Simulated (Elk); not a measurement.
# Does FeBiO3 carry moments in Elk?, part 2 of 2

Aim: find out whether FeBiO3 carries moments when they start parallel, and what they gain.

Elk 11.2.3 (patched build); LDA (Perdew-Wang); all-electron APW+lo, Dirac cores, scalar-relativistic bands.

So far. Step 2 (Order 1, typed as ferro +): After 22 cycles the largest moment stands at 2.83 μB.

## (3) Start 2: no spin polarisation

This run holds no moments, which gives a state to set the others against.

elk.in

```
tasks
  0

xctype
  3

rgkmax
  7.0

nempty
  14

swidth
  0.002

epsengy
  1e-05

maxscl
  100

lmaxi
  3

sppath
  './'

avec
  5.26234754714 3.03821777294 4.34176313447
  -5.26234754714 3.03821777294 4.34176313447
  0.00000000000 -6.07643554569 4.34176313447

atoms
  3
  'Fe.in'
  1
  0.5000000000 0.5000000000 0.5000000000   0.000000 0.000000 0.000000
  'Bi.in'
  1
  0.0000000000 0.0000000000 0.0000000000   0.000000 0.000000 0.000000
  'O.in'
  3
  0.0000000000 0.5000000000 0.5000000000   0.000000 0.000000 0.000000
  0.5000000000 0.0000000000 0.5000000000   0.000000 0.000000 0.000000
  0.5000000000 0.5000000000 0.0000000000   0.000000 0.000000 0.000000

ngridk
  6 6 6
```

On the command line:

```console
$ OMP_NUM_THREADS=2 elk
```

Numbers of over 12 decimals in the logs are rounded to 6 here.

The program printed:

```text
Warning(gndstate): the lowest level lies among the core levels :   -2.924065622      -2.899009904
 is it the species file's wish, or a core state in the basis a second time?
Warning(gndstate): core states of species 2 leak from the muffin-tin :   0.6418340436E-03

--- INFO.OUT ---
┌─────────────────────────┐
│ Elk code version 11.2.3 │
└─────────────────────────┘

All units are atomic (Hartree, Bohr, etc.)

┌─────────────────────────────────────────────────┐
│ Ground-state run starting from atomic densities │
└─────────────────────────────────────────────────┘

Lattice vectors :
   5.262347547       3.038217773       4.341763134
  -5.262347547       3.038217773       4.341763134
   0.000000000      -6.076435546       4.341763134

Species : 1 (Fe)
 parameters loaded from : Fe.in
 name : iron
 nuclear charge    :   -26.00000000
 electronic charge :    26.00000000
 atomic mass :    101799.2075
 muffin-tin radius :    2.105199327
 number of radial points in muffin-tin :    497
 inner part over the whole radius :   0.9815883058E-02
 number on inner part of muffin-tin    :    349
 approximate nuclear radius :   0.7160107270E-04
 number of mesh points to nuclear radius :    168
 atomic positions (lattice), magnetic fields (Cartesian) :
  1 :   0.00000000  0.00000000  0.00000000    0.00000000  0.00000000  0.00000000

Species : 2 (Bi)
 parameters loaded from : Bi.in
 name : bismuth
 nuclear charge    :   -83.00000000
 electronic charge :    83.00000000
 atomic mass :    380947.9285
 muffin-tin radius :    2.800000000
 number of radial points in muffin-tin :    697
 inner part over the whole radius :   0.9976520004E-02
 number on inner part of muffin-tin    :    501
 approximate nuclear radius :   0.1052171418E-03
 number of mesh points to nuclear radius :    264
 atomic positions (lattice), magnetic fields (Cartesian) :
  1 :   0.50000000  0.50000000  0.50000000    0.00000000  0.00000000  0.00000000

Species : 3 (O)
 parameters loaded from : O.in
 name : oxygen
 nuclear charge    :   -8.000000000
 electronic charge :    8.000000000
 atomic mass :    29165.12205
 muffin-tin radius :    1.578899495
 number of radial points in muffin-tin :    297
 inner part over the whole radius :   0.9633963663E-02
 number on inner part of muffin-tin    :    203
 approximate nuclear radius :   0.5115538663E-04
 number of mesh points to nuclear radius :     88
 atomic positions (lattice), magnetic fields (Cartesian) :
  1 :   0.50000000  0.00000000  0.00000000    0.00000000  0.00000000  0.00000000
  2 :   0.00000000  0.50000000  0.00000000    0.00000000  0.00000000  0.00000000
  3 :   0.00000000  0.00000000  0.50000000    0.00000000  0.00000000  0.00000000

Total number of atoms per unit cell :    5
Total muffin-tin volume :    180.4957451
 ratio of muffin-tin to unit cell volume :   0.4333623366

Spin treatment :
 spin-unpolarised

Number of Bravais lattice symmetries :   12
Number of crystal symmetries         :   12
Crystal has inversion symmetry
Real symmetric eigensolver will be used

k-point grid :      6     6     6
k-point offset :    0.000000000       0.000000000       0.000000000
k-point set is reduced with full crystal symmetry group
Total number of k-points :       32

Muffin-tin radius times maximum |G+k| :    7.000000000
 using average radius
Maximum |G+k| for APW functions       :    3.629990763
Maximum (1/2)|G+k|²                   :    6.588416470
Maximum |G| for potential and density :    12.00000000
Constant for pseudocharge density :    8
 order of it for each species :   15  15  15
 order of it for pair densities of each species (exact exchange by exxq0 0: 15) :   12  15   5
Radial integration step length :    1

G-vector grid sizes :     30    30    30
Number of G-vectors :    12131

Maximum angular momentum used for
 APW functions            :    8
 outer part of muffin-tin :    6
 inner part of muffin-tin :    3

Number of empty states         :     70
Total number of valence states :     95
Total number of core states    :     84

Third-order local-orbitals added for an l without core states : T
Total number of local-orbitals :     62

Exchange-correlation functional :      3     0     0
 Perdew-Wang/Ceperley-Alder, Phys. Rev. B 45, 13244 (1992)
 gradient requirement :    0
 local density approximation (LDA)

Smearing type :    3
 Fermi-Dirac
Smearing width :   0.2000000000E-02
Effective electronic temperature (K) :    631.5500496

Mixing type :    3
 Broyden mixing, J. Phys. A: Math. Gen. 17, L317 (1984)

Kohn-Sham potential initialised from atomic data

┌──────────────────────────────┐
│ Self-consistent loop started │
└──────────────────────────────┘

┌─────────────────┐
│ Loop number : 1 │
└─────────────────┘

Energies :
 Fermi                       :     0.81224344534492E-01
 sum of occupied eigenvalues :     -14226.188978971
 electron kinetic            :      26731.577806814
 core electron kinetic       :      26394.834020399
 Coulomb                     :     -49332.172057871
 Coulomb potential           :     -40346.773961135
 nuclear-nuclear             :     -1883.6358621537
 electron-nuclear            :     -54583.607824433
 Hartree                     :      7135.0716287154
 Madelung                    :     -29158.785077303
 xc potential                :     -610.99282465006
 exchange                    :     -452.47210683353
 correlation                 :     -12.678512038702
 electron entropic           :    -0.27012319264699E-02
 total energy                :     -23065.747571161

Density of states at Fermi energy :    209.9923079
 (states/Hartree/unit cell)

Estimated indirect band gap :   0.3402713801E-03
 from k-point 21 to k-point 30
Estimated direct band gap   :   0.5725811499E-02
 at k-point 28

Charges :
 core                        :    84.00000000
 valence                     :    49.00000000
 interstitial                :    6.507857607
 muffin-tins (core leakage)
  species : 1 (Fe)
   atom 1                    :    23.94699806     ( -0.3494065915E-05)
  species : 2 (Bi)
   atom 1                    :    80.04889284     (  0.7023136271E-03)
  species : 3 (O)
   atom 1                    :    7.498750496     ( -0.4211270094E-05)
   atom 2                    :    7.498750496     ( -0.4211270094E-05)
   atom 3                    :    7.498750496     ( -0.4211270094E-05)
 total in muffin-tins        :    126.4921424
 total calculated charge     :    132.9957450
 total charge                :    133.0000000
 error                       :   0.4254987270E-02

[... earlier loops left out ...]

┌──────────────────┐
│ Loop number : 21 │
└──────────────────┘

Energies :
 Fermi                       :     0.259311
 sum of occupied eigenvalues :     -14215.211920505
 electron kinetic            :      26734.870446812
 core electron kinetic       :      26395.708805906
 Coulomb                     :     -49335.124781104
 Coulomb potential           :     -40333.485291949
 nuclear-nuclear             :     -1883.6358621537
 electron-nuclear            :     -54602.701225119
 Hartree                     :      7151.2123061680
 Madelung                    :     -29168.382135130
 xc potential                :     -616.59707536842
 exchange                    :     -452.07282490863
 correlation                 :     -12.655605970053
 electron entropic           :    -0.30194961485200E-02
 total energy                :     -23064.985784667

Density of states at Fermi energy :    233.5203332
 (states/Hartree/unit cell)

Estimated indirect band gap :   0.2811005499E-03
 from k-point 4 to k-point 4
Estimated direct band gap   :   0.2811005499E-03
 at k-point 4

Charges :
 core                        :    84.00000000
 valence                     :    49.00000000
 interstitial                :    7.119997535
 muffin-tins (core leakage)
  species : 1 (Fe)
   atom 1                    :    24.30246432     ( -0.3494066641E-05)
  species : 2 (Bi)
   atom 1                    :    80.69088771     (  0.6418340436E-03)
  species : 3 (O)
   atom 1                    :    6.962216811     ( -0.4209952987E-05)
   atom 2                    :    6.962216811     ( -0.4209952987E-05)
   atom 3                    :    6.962216811     ( -0.4209952987E-05)
 total in muffin-tins        :    125.8800025
 total calculated charge     :    132.9960469
 total charge                :    133.0000000
 error                       :   0.3953100079E-02

┌──────────────────────────────┐
│ Self-consistent loop stopped │
└──────────────────────────────┘

Warning : the lowest level lies among the core levels :   -2.924065622      -2.899009904

Warning : core states of species 2 leak from the muffin-tin :   0.6418340436E-03

Wrote STATE.OUT
```

The job ended after 32 s (2 threads of Arm Neoverse V2, shared host; peak memory 0.11 GiB; 62 s of CPU time).

Read from the output:

| Property | Result |
| --- | --- |
| density of states at the Fermi level | 8.582 states/eV/cell |
| final state | non-magnetic (no spin polarisation) |

It lies 686 meV a seeded atom over the first start.

## (4) Energies of the orders

These are free energies at a smearing of 0.0544 eV, so its entropy term is in the differences. They are divided by the number of seeded atoms, so that cells of unlike size compare.

Orders:

| start | final state | typed order kept | energy over the lowest (meV a seeded atom) | largest sphere moment (μB) | net moment (μB a primitive cell) | DOS at the Fermi level (states/eV a primitive cell) | mesh matched | CPU time (s) |
| --- | --- | --- | --- | --- | --- | --- | --- | --- |
| ferro + | ferromagnetic | yes | 0 | 2.832 | 3.187 | 2.134 | yes | 420.2 |
| no spin polarisation | non-magnetic | - | 686.5 | 0 | 0 | 8.582 | yes | 62.27 |

## (5) The lowest state with spin–orbit coupling

Orbital moments arise only with spin–orbit coupling, and measured moments hold them.

The run goes on from the saved lowest state, with the moments along the z axis of the cell.

Edit elk.in of step 3 so:

```diff
@@ -1,3 +1,4 @@
 tasks
-  0
+  1
+  15
 
@@ -15,2 +16,5 @@
 
+reducebf
+  0.6
+
 epsengy
@@ -23,2 +27,11 @@
   3
+
+spinpol
+  .true.
+
+spinorb
+  .true.
+
+cmagz
+  .true.
 
@@ -36,3 +49,3 @@
   1
-  0.5000000000 0.5000000000 0.5000000000   0.000000 0.000000 0.000000
+  0.5000000000 0.5000000000 0.5000000000   0.000000 0.000000 -0.000400
   'Bi.in'
```

On the command line:

```console
$ OMP_NUM_THREADS=2 elk
```

The program printed:

```text
Warning(gndstate): the lowest level lies among the core levels :   -3.001686782      -2.889107868
 is it the species file's wish, or a core state in the basis a second time?
Warning(gndstate): core states of species 2 leak from the muffin-tin :   0.6450373195E-03
Warning(chksvso): spin-orbit splittings by the second variation are low [figures from our tests cut]: local-orbitals by j (lorbdm 7 and 8, zora) mend levels alone

--- INFO.OUT ---
┌─────────────────────────┐
│ Elk code version 11.2.3 │
└─────────────────────────┘

All units are atomic (Hartree, Bohr, etc.)

┌──────────────────────────────────────────┐
│ Ground-state run resuming from STATE.OUT │
└──────────────────────────────────────────┘

Lattice vectors :
   5.262347547       3.038217773       4.341763134
  -5.262347547       3.038217773       4.341763134
   0.000000000      -6.076435546       4.341763134

Species : 1 (Fe)
 parameters loaded from : Fe.in
 name : iron
 nuclear charge    :   -26.00000000
 electronic charge :    26.00000000
 atomic mass :    101799.2075
 muffin-tin radius :    2.105199327
 number of radial points in muffin-tin :    497
 inner part over the whole radius :   0.9815883058E-02
 number on inner part of muffin-tin    :    349
 approximate nuclear radius :   0.7160107270E-04
 number of mesh points to nuclear radius :    168
 atomic positions (lattice), magnetic fields (Cartesian) :
  1 :   0.00000000  0.00000000  0.00000000    0.00000000  0.00000000  0.00000000

Species : 2 (Bi)
 parameters loaded from : Bi.in
 name : bismuth
 nuclear charge    :   -83.00000000
 electronic charge :    83.00000000
 atomic mass :    380947.9285
 muffin-tin radius :    2.800000000
 number of radial points in muffin-tin :    697
 inner part over the whole radius :   0.9976520004E-02
 number on inner part of muffin-tin    :    501
 approximate nuclear radius :   0.1052171418E-03
 number of mesh points to nuclear radius :    264
 atomic positions (lattice), magnetic fields (Cartesian) :
  1 :   0.50000000  0.50000000  0.50000000    0.00000000  0.00000000  0.00000000

Species : 3 (O)
 parameters loaded from : O.in
 name : oxygen
 nuclear charge    :   -8.000000000
 electronic charge :    8.000000000
 atomic mass :    29165.12205
 muffin-tin radius :    1.578899495
 number of radial points in muffin-tin :    297
 inner part over the whole radius :   0.9633963663E-02
 number on inner part of muffin-tin    :    203
 approximate nuclear radius :   0.5115538663E-04
 number of mesh points to nuclear radius :     88
 atomic positions (lattice), magnetic fields (Cartesian) :
  1 :   0.50000000  0.00000000  0.00000000    0.00000000  0.00000000  0.00000000
  2 :   0.00000000  0.50000000  0.00000000    0.00000000  0.00000000  0.00000000
  3 :   0.00000000  0.00000000  0.50000000    0.00000000  0.00000000  0.00000000

Total number of atoms per unit cell :    5
Total muffin-tin volume :    180.4957451
 ratio of muffin-tin to unit cell volume :   0.4333623366

Spin treatment :
 spin-polarised
 spin-orbit coupling
 global magnetic field (Cartesian) :    0.000000000       0.000000000       0.000000000
 collinear magnetisation in z-direction

Number of Bravais lattice symmetries :   12
Number of crystal symmetries         :    6
Crystal has inversion symmetry
Real symmetric eigensolver will be used

k-point grid :      6     6     6
k-point offset :    0.000000000       0.000000000       0.000000000
k-point set is reduced with full crystal symmetry group
Total number of k-points :       40

Muffin-tin radius times maximum |G+k| :    7.000000000
 using average radius
Maximum |G+k| for APW functions       :    3.629990763
Maximum (1/2)|G+k|²                   :    6.588416470
Maximum |G| for potential and density :    12.00000000
Constant for pseudocharge density :    8
 order of it for each species :   15  15  15
 order of it for pair densities of each species (exact exchange by exxq0 0: 15) :   12  15   5
Radial integration step length :    1

G-vector grid sizes :     30    30    30
Number of G-vectors :    12131

Maximum angular momentum used for
 APW functions            :    8
 outer part of muffin-tin :    6
 inner part of muffin-tin :    3

Number of empty states         :     70
Total number of valence states :    190
Total number of core states    :     84

Third-order local-orbitals added for an l without core states : T
Total number of local-orbitals :     62

Exchange-correlation functional :      3     0     0
 Perdew-Wang/Ceperley-Alder, Phys. Rev. B 45, 13244 (1992)
 gradient requirement :    0
 local density approximation (LDA)

Smearing type :    3
 Fermi-Dirac
Smearing width :   0.2000000000E-02
Effective electronic temperature (K) :    631.5500496

Mixing type :    3
 Broyden mixing, J. Phys. A: Math. Gen. 17, L317 (1984)

Potential read in from STATE.OUT

┌──────────────────────────────┐
│ Self-consistent loop started │
└──────────────────────────────┘

[... earlier loops left out ...]

┌──────────────────┐
│ Loop number : 16 │
└──────────────────┘

Energies :
 Fermi                       :     0.267966
 sum of occupied eigenvalues :     -14214.853058463
 electron kinetic            :      26735.188756217
 core electron kinetic       :      26395.670585699
 Coulomb                     :     -49335.406713521
 Coulomb potential           :     -40333.334619992
 nuclear-nuclear             :     -1883.6358621537
 electron-nuclear            :     -54603.356715167
 Hartree                     :      7151.5858637997
 Madelung                    :     -29168.739403525
 xc potential                :     -616.54990815884
 xc effective B-field        :    -0.157286
 external B-field            :      0.000000
 exchange                    :     -452.16552379821
 correlation                 :     -12.643372653728
 electron entropic           :    -0.96711781301504E-03
 total energy                :     -23065.027820873
 (external B-field energy excluded from total)

Density of states at Fermi energy :    73.04104644
 (states/Hartree/unit cell)

Estimated indirect band gap :   0.1891103998E-02
 from k-point 7 to k-point 4
Estimated direct band gap   :   0.2428025607E-02
 at k-point 7

Charges :
 core                        :    84.00000000
 valence                     :    49.00000000
 interstitial                :    7.107478714
 muffin-tins (core leakage)
  species : 1 (Fe)
   atom 1                    :    24.22895480     ( -0.3494067343E-05)
  species : 2 (Bi)
   atom 1                    :    80.73822570     (  0.6450373195E-03)
  species : 3 (O)
   atom 1                    :    6.975113594     ( -0.4209641000E-05)
   atom 2                    :    6.975113594     ( -0.4209641000E-05)
   atom 3                    :    6.975113594     ( -0.4209641000E-05)
 total in muffin-tins        :    125.8925213
 total calculated charge     :    132.9961121
 total charge                :    133.0000000
 error                       :   0.3887914499E-02

Moments :
 interstitial                :   0.1072723040
 muffin-tins
  species : 1 (Fe)
   atom 1                    :    2.826624036
  species : 2 (Bi)
   atom 1                    :   0.6535690662E-03
  species : 3 (O)
   atom 1                    :   0.8929600347E-01
   atom 2                    :   0.8929600347E-01
   atom 3                    :   0.8929600347E-01
 total in muffin-tins        :    3.095165616
 total moment                :    3.202437920

┌──────────────────────────────┐
│ Self-consistent loop stopped │
└──────────────────────────────┘

Warning : the lowest level lies among the core levels :   -3.001686782      -2.889107868

Warning : core states of species 2 leak from the muffin-tin :   0.6450373195E-03

Wrote STATE.OUT
```

Elapsed: 4.9 min, on 2 threads; peak memory 0.23 GiB; 9.8 min of CPU time.

Spin moment in the muffin-tin sphere by atom:

| atom | spin moment in the muffin-tin sphere (μB) |
| --- | --- |
| Fe1 | 2.83 |
| Bi2 | 0.00 |
| O3 | 0.09 |
| O4 | 0.09 |
| O5 | 0.09 |

Read from the output:

- density of states at the Fermi level: 2.684 states/eV/cell
- moment between the spheres: 0.1073 μB
- magnetization: 3.202 μB
- final state: ferromagnetic

Orbital moment <L> in the sphere by atom:

| atom | x (μB) | y (μB) | z (μB) | size |
| --- | --- | --- | --- | --- |
| Fe1 | 0.0000 | 0.0000 | 0.0032 | 0.0032 |
| Bi2 | 0.0000 | 0.0000 | 0.0104 | 0.0104 |
| O3 | -0.0014 | -0.0008 | 0.0003 | 0.0016 |
| O4 | 0.0014 | -0.0008 | 0.0003 | 0.0016 |
| O5 | 0.0000 | 0.0016 | 0.0003 | 0.0016 |

## (6) Results

```yaml
lower_run: with moments
largest_site_moment: 2.83 μB
energy_gained_by_spin_polarisation: 686 meV a seeded atom
with_spin_orbit_coupling_largest_spin_moment_and_its_orbital_moment: 2.83 and 0.00323 μB
```

What this shows: The crystal holds moments, up to 2.83 μB, and gains 686 meV a seeded atom by them. The orbital moment is almost quenched. No antiferromagnetic order was tried, so the session says nothing on how the moments order.

[Logs and program files are shortened in this print: banners, set-up blocks, solver, clock and traceback lines can be left out without a mark of their own.]

[Logs are printed without paths, hosts, clocks, repeated set-up lines and the standing remarks that a program may print on its own settings, such as how far it seeks lower states.]

[Hosts, paths, dates, database ids (printed as entryN), source tags and the programs' standing remarks are cut or masked in the printed files.]

[Where a cell is said to come from a database of computed structures, the database is the Materials Project.]
